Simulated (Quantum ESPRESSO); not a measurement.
# Moments of EuMg2Bi2 from a parallel start

Aim: the moments that EuMg2Bi2 holds when they start parallel.

Main program and level: Quantum ESPRESSO 7.5; PBE with U = 4.8 eV on Eu f (atomic projectors); plane waves with SSSP 1.3 efficiency PBE potentials, no spin-orbit coupling.

## (1) Set-up

The structure is trigonal, space group P-3m1 (No. 164). The conventional cell has a = 4.772 Å, b = 4.772 Å, c = 7.837 Å, α = 90.00°, β = 90.00°, γ = 120.00°. Eu has 6 Bi at 3.38 Å nearest. Mg has 4 Bi at 2.92 to 2.96 Å nearest. Nearest to Bi lie 4 Mg at 2.92 to 2.96 Å and 3 Eu at 3.38 Å. Farther neighbours are not listed.

The cell comes from the Crystallography Open Database.

## (2) Start 1: ferro +

The signs are those of the starting moments on the seeded atoms, the atoms that are given a moment.

Contents of pw.in:

```
&CONTROL
  calculation = 'scf'
  prefix = 'pwscf'
  outdir = './tmp'
  pseudo_dir = './pseudo'
  disk_io = 'nowf'
/
&SYSTEM
  ibrav = 0
  celldm(1) = 8
  nat = 5
  ntyp = 3
  ecutwfc = 50
  ecutrho = 400
  nbnd = 39
  occupations = 'smearing'
  smearing = 'fd'
  degauss = 0.00734986
  nspin = 2
  starting_magnetization(1) = 0.4118
  starting_magnetization(2) = 0
  starting_magnetization(3) = 0
/
&ELECTRONS
  conv_thr = 1d-08
  electron_maxstep = 150
  mixing_beta = 0.3
/
ATOMIC_SPECIES
Eu    151.9640 Eu.paw.z_17.atompaw.wentzcovitch.v1.2.upf
Mg     24.3050 Mg.pbe-n-kjpaw_psl.0.3.0.UPF
Bi    208.9804 Bi_pbe_v1.uspp.F.UPF
CELL_PARAMETERS alat
   1.1271271470330    0.0000000000000    0.0000000000000
  -0.5635635735165    0.9761207426262    0.0000000000000
   0.0000000000000    0.0000000000000    1.8511048469537
ATOMIC_POSITIONS crystal
Eu      0.0000000000    0.0000000000    0.0000000000
Mg      0.6666666667    0.3333333333    0.6276000000
Mg      0.3333333333    0.6666666667    0.3724000000
Bi      0.6666666667    0.3333333333    0.2499200000
Bi      0.3333333333    0.6666666667    0.7500800000
K_POINTS automatic
8 8 4 0 0 0
HUBBARD {atomic}
U Eu-4f 4.8000
```

Run with:

```
OMP_NUM_THREADS=1 mpirun -n 4 pw.x -nk 4 -in pw.in > pw.out
```

Log:

```text
Program PWSCF v.7.5 starts

     file Eu.paw.z_17.atompaw.wentzcovitch.v1.2.upf: wavefunction(s)  6S 0P 5D 0D 4F 0F renormalized
     file Mg.pbe-n-kjpaw_psl.0.3.0.UPF: wavefunction(s)  3S renormalized
     Message from routine setup:
     using ibrav=0 with symmetry is DISCOURAGED, use correct ibrav instead

     K-points division:     npool     =       4
     Subspace diagonalization in iterative solution of the eigenvalue problem:

     G-vector sticks info
     --------------------
     sticks:   dense  smooth     PW     G-vecs:    dense   smooth      PW
     Sum        2233    1123    313               140951    49789    7547

     Using Slab Decomposition

     bravais-lattice index     =            0
     lattice parameter (alat)  =       8.0000  a.u.
     unit-cell volume          =    1042.7434 (a.u.)^3
     number of atoms/cell      =            5
     number of atomic types    =            3
     number of electrons       =        51.00
     number of Kohn-Sham states=           39
     kinetic-energy cutoff     =      50.0000  Ry
     charge density cutoff     =     400.0000  Ry
     scf convergence threshold =      1.0E-08
     mixing beta               =       0.3000
     number of iterations used =            8  plain     mixing
     Exchange-correlation= SLA  PW   PBE  PBE
                           (   1   4   3   4   0   0   0)
     Hubbard projectors: atomic
     Hubbard parameters of DFT+U (Dudarev formulation) in eV:
     U(Eu-4f) =  4.8000

     Internal variables: lda_plus_u =T, lda_plus_u_kind = 0

     Internal variables: orbital_resolved =F, hub_pot_fix =F, apply_U = F

     celldm(1)=   8.000000  celldm(2)=   0.000000  celldm(3)=   0.000000
     celldm(4)=   0.000000  celldm(5)=   0.000000  celldm(6)=   0.000000

     crystal axes: (cart. coord. in units of alat)
               a(1) = (   1.127127   0.000000   0.000000 )
               a(2) = (  -0.563564   0.976121   0.000000 )
               a(3) = (   0.000000   0.000000   1.851105 )

     reciprocal axes: (cart. coord. in units 2 pi/alat)
               b(1) = (  0.887211  0.512232 -0.000000 )
               b(2) = (  0.000000  1.024463  0.000000 )
               b(3) = (  0.000000 -0.000000  0.540218 )

     PseudoPot. # 1 for Eu read from file:
     Eu.paw.z_17.atompaw.wentzcovitch.v1.2.upf
     Pseudo is Projector augmented-wave + core cor, Zval = 17.0
     Generated using ATOMPAW code
     Shape of augmentation charge: BESSEL
     Using radial grid of 1109 points,  8 beta functions with:
                l(1) =   0
                l(2) =   0
                l(3) =   1
                l(4) =   1
                l(5) =   2
                l(6) =   2
                l(7) =   3
                l(8) =   3
     Q(r) pseudized with 0 coefficients

     PseudoPot. # 2 for Mg read from file:
     Mg.pbe-n-kjpaw_psl.0.3.0.UPF
     Pseudo is Projector augmented-wave + core cor, Zval =  2.0
     Generated using "atomic" code by A. Dal Corso  v.5.0.99 svn rev. 10869
     Shape of augmentation charge: PSQ
     Using radial grid of 1129 points,  4 beta functions with:
                l(1) =   0
                l(2) =   0
                l(3) =   1
                l(4) =   1
     Q(r) pseudized with 0 coefficients

     PseudoPot. # 3 for Bi read from file:
     Bi_pbe_v1.uspp.F.UPF
     Pseudo is Ultrasoft + core correction, Zval = 15.0
     Generated by new atomic code, or converted to UPF format
     Using radial grid of  899 points,  6 beta functions with:
                l(1) =   0
                l(2) =   0
                l(3) =   1
                l(4) =   1
                l(5) =   2
                l(6) =   2
     Q(r) pseudized with  6 coefficients,  rinner =    1.000   1.000   1.000
                                                       1.000   1.000

     atomic species   valence    mass     pseudopotential
     Eu               17.00   151.96400     Eu( 1.00)
     Mg                2.00    24.30500     Mg( 1.00)
     Bi               15.00   208.98040     Bi( 1.00)

     Starting magnetic structure
     atomic species   magnetization
     Eu              0.412
     Mg              0.000
     Bi              0.000

     12 Sym. Ops., with inversion, found

   Cartesian axes

     site n.     atom                  positions (alat units)
         1        Eu     tau(   1) = (   0.0000000   0.0000000   0.0000000  )
         2        Mg     tau(   2) = (   0.5635636   0.3253736   1.1617534  )
         3        Mg     tau(   3) = (  -0.0000000   0.6507472   0.6893514  )
         4        Bi     tau(   4) = (   0.5635636   0.3253736   0.4626281  )
         5        Bi     tau(   5) = (  -0.0000000   0.6507472   1.3884767  )

     number of k points=    35  Fermi-Dirac smearing, width (Ry)=  0.0073
                       cart. coord. in units 2pi/alat
        k(    1) = (   0.0000000   0.0000000   0.0000000), wk =   0.0039062
        k(    2) = (   0.0000000   0.0000000   0.1350545), wk =   0.0078125
        k(    3) = (   0.0000000   0.0000000  -0.2701090), wk =   0.0039062
        k(    4) = (   0.0000000   0.1280579   0.0000000), wk =   0.0234375
        k(    5) = (   0.0000000   0.1280579   0.1350545), wk =   0.0234375
        [... 30 further k-points ...]

     Dense  grid:   140951 G-vectors     FFT dimensions: (  60,  60,  96)

     Smooth grid:    49789 G-vectors     FFT dimensions: (  45,  45,  72)

     Generating pointlists ...
     new r_m :   0.3294 (alat units)  2.6348 (a.u.) for type    1
     new r_m :   0.2843 (alat units)  2.2741 (a.u.) for type    2
     new r_m :   0.2843 (alat units)  2.2741 (a.u.) for type    3

     Initial potential from superposition of free atoms

     starting charge      48.9933, renormalised to      51.0000

     negative rho (up, down):  4.231E-02 4.242E-02

     STARTING HUBBARD OCCUPATIONS:

     =================== HUBBARD OCCUPATIONS ===================
     ------------------------ ATOM    1 ------------------------
     Tr[ns(  1)] (up, down, total) =   6.00000  0.00000  6.00000
     Atomic magnetic moment for atom   1 =   6.00000
     [... lines left out ...]
     Number of occupied Hubbard levels =    6.0000

     Atomic wfc used for Hubbard projectors are NOT orthogonalized

     Starting wfcs are   58 randomized atomic wfcs
     Checking if some PAW data can be deallocated...

     Self-consistent Calculation

     iteration #  1     ecut=    50.00 Ry     beta= 0.30
     Davidson diagonalization with overlap
     ethr =  1.00E-02,  avg # of iterations =  4.8

     =================== HUBBARD OCCUPATIONS ===================
     ------------------------ ATOM    1 ------------------------
     Tr[ns(  1)] (up, down, total) =   6.13711  0.00734  6.14444
     Atomic magnetic moment for atom   1 =   6.12977
     [... lines left out ...]
     Number of occupied Hubbard levels =    6.1444

     negative rho (up, down):  4.185E-02 4.201E-02

     total energy              =   -1079.87779449 Ry
     estimated scf accuracy    <       1.88471455 Ry

     total magnetization       =     6.50 Bohr mag/cell
     absolute magnetization    =     6.69 Bohr mag/cell

     iteration #  2     ecut=    50.00 Ry     beta= 0.30
     Davidson diagonalization with overlap
     ethr =  3.70E-03,  avg # of iterations =  2.8

     negative rho (up, down):  4.196E-02 4.224E-02

     total energy              =   -1080.38253834 Ry
     estimated scf accuracy    <       0.95407024 Ry

     total magnetization       =     7.10 Bohr mag/cell
     absolute magnetization    =     7.80 Bohr mag/cell

     iteration #  3     ecut=    50.00 Ry     beta= 0.30
     Davidson diagonalization with overlap
     ethr =  1.87E-03,  avg # of iterations =  1.4

     negative rho (up, down):  4.266E-02 4.302E-02

     total energy              =   -1080.46054467 Ry
     estimated scf accuracy    <       0.16483145 Ry

     total magnetization       =     7.01 Bohr mag/cell
     absolute magnetization    =     7.47 Bohr mag/cell

     [... further iterations left out ...]

     iteration #  9     ecut=    50.00 Ry     beta= 0.30
     Davidson diagonalization with overlap
     ethr =  2.84E-07,  avg # of iterations =  5.0

     negative rho (up, down):  4.420E-02 4.447E-02

     total energy              =   -1080.51301787 Ry
     estimated scf accuracy    <       0.00000186 Ry

     total magnetization       =     7.00 Bohr mag/cell
     absolute magnetization    =     7.24 Bohr mag/cell

     iteration # 10     ecut=    50.00 Ry     beta= 0.30
     Davidson diagonalization with overlap
     ethr =  3.65E-09,  avg # of iterations =  7.1

     negative rho (up, down):  4.418E-02 4.442E-02

     total energy              =   -1080.51302085 Ry
     estimated scf accuracy    <       0.00000101 Ry

     total magnetization       =     7.00 Bohr mag/cell
     absolute magnetization    =     7.23 Bohr mag/cell

     iteration # 11     ecut=    50.00 Ry     beta= 0.30
     Davidson diagonalization with overlap
     ethr =  1.97E-09,  avg # of iterations =  4.8

     negative rho (up, down):  4.417E-02 4.442E-02

     total energy              =   -1080.51302182 Ry
     estimated scf accuracy    <       0.00000060 Ry

     total magnetization       =     7.00 Bohr mag/cell
     absolute magnetization    =     7.23 Bohr mag/cell

     iteration # 12     ecut=    50.00 Ry     beta= 0.30
     Davidson diagonalization with overlap
     ethr =  1.17E-09,  avg # of iterations =  2.5

     negative rho (up, down):  4.418E-02 4.442E-02

     Magnetic moment per site  (integrated on atomic sphere of radius R)
     atom   1 (R=0.329)  charge= 15.2157  magn=  6.9471
     atom   2 (R=0.284)  charge=  0.7851  magn= -0.0095
     atom   3 (R=0.284)  charge=  0.7851  magn= -0.0095
     atom   4 (R=0.284)  charge= 12.6115  magn= -0.0221
     atom   5 (R=0.284)  charge= 12.6115  magn= -0.0221

     End of self-consistent calculation

     =================== HUBBARD OCCUPATIONS ===================
     ------------------------ ATOM    1 ------------------------
     Tr[ns(  1)] (up, down, total) =   6.94333  0.00895  6.95228
     Atomic magnetic moment for atom   1 =   6.93438
     [... lines left out ...]
     Number of occupied Hubbard levels =    6.9523

     [... lines left out ...]
     the Fermi energy is     8.1541 ev

!    total energy              =   -1080.51302211 Ry
     estimated scf accuracy    <          8.9E-09 Ry
     smearing contrib. (-TS)   =      -0.00030937 Ry
     internal energy E=F+TS    =   -1080.51271274 Ry

     The total energy is F=E-TS. E is the sum of the following terms:
     one-electron contribution =    -276.07120666 Ry
     hartree contribution      =     167.73204977 Ry
     xc contribution           =    -154.05232436 Ry
     ewald contribution        =    -298.86014489 Ry
     Hubbard energy            =       0.01148938 Ry
     one-center paw contrib.   =    -519.27257599 Ry

     total magnetization       =     7.00 Bohr mag/cell
     absolute magnetization    =     7.23 Bohr mag/cell

     convergence has been achieved in  12 iterations

=------------------------------------------------------------------------------=
   JOB DONE.
=------------------------------------------------------------------------------=
```

It took 2.1 min on 4 MPI ranks of Intel Xeon Platinum 8488C (Sapphire Rapids), shared host; peak memory 2.2 GiB.

Spin moment in the atom's sphere by atom:

```csv
atom,spin moment in the atom's sphere (μB)
Eu1,6.95
Mg2,-0.01
Mg3,-0.01
Bi4,-0.02
Bi5,-0.02
```

Numbers from this step:

| Quantity | Value |
| --- | --- |
| smearing term TS | 0.004209 eV |
| magnetization | 7 μB |
| absolute magnetization | 7.228 μB |
| final state | ferromagnetic |

Spin density in the ac plane at fractional y = 0.333, with atoms of Mg and Bi within 0.2 Å of it.

Ten even steps from '0' (-0.52 × 1e-2 e/Å³) to '9' (1.75 × 1e-2 e/Å³), each cell a mean:
```
68986543322334
57775433323334
45554333222333
33433322222223
22222222222222
12221111222111
11111111222111
11111111111111
11111112111211
11111112222211
22222211111112
22222111111111
12221111111111
12221111111111
12221111222111
12221112121211
22222101121101
33333210201012
34444320000013
45655421000123
67876432111234
68997543222335
```
Columns run along a (4.8 Å), rows up along c (7.8 Å). Atoms in or near the plane, at fractional coordinates: Mg at (0.67, 0.63), Bi at (0.67, 0.25).

Valence density in the ac plane at fractional y = 0.333, with atoms of Mg and Bi within 0.2 Å of it. It is the smooth field of the valence electrons, not physical close to the nuclei.

Ten steps, logarithmic in the rise over the least value, from '0' (-0.6 e/Å³) to '9' (5.7 e/Å³), each cell a mean:
```
55555555555555
55555555555555
55555555555555
55555555555555
55555555555555
55555555555555
55555555555555
55555555555555
55555555555555
55555555555555
55555555555555
55555555555555
55555555555555
55555556666655
55555567898765
55555568999865
55555568909865
55555567999865
55555556777655
55555555666555
55555555555555
55555555555555
```
Columns run along a (4.8 Å), rows up along c (7.8 Å). Atoms in or near the plane, at fractional coordinates: Mg at (0.67, 0.63), Bi at (0.67, 0.25).

(Continued in part 2 of 2.)

[Logs and program files are shortened in this print: banners, set-up blocks, solver, clock and traceback lines can be left out without a mark of their own.]

[Logs are printed without paths, hosts, clocks, repeated set-up lines and the standing remarks that a program may print on its own settings, such as how far it seeks lower states.]

[Hosts, paths, dates, database ids (printed as entryN), source tags and the programs' standing remarks are cut or masked in the printed files.]

[Where a cell is said to come from a database of computed structures, the database is the Materials Project.]
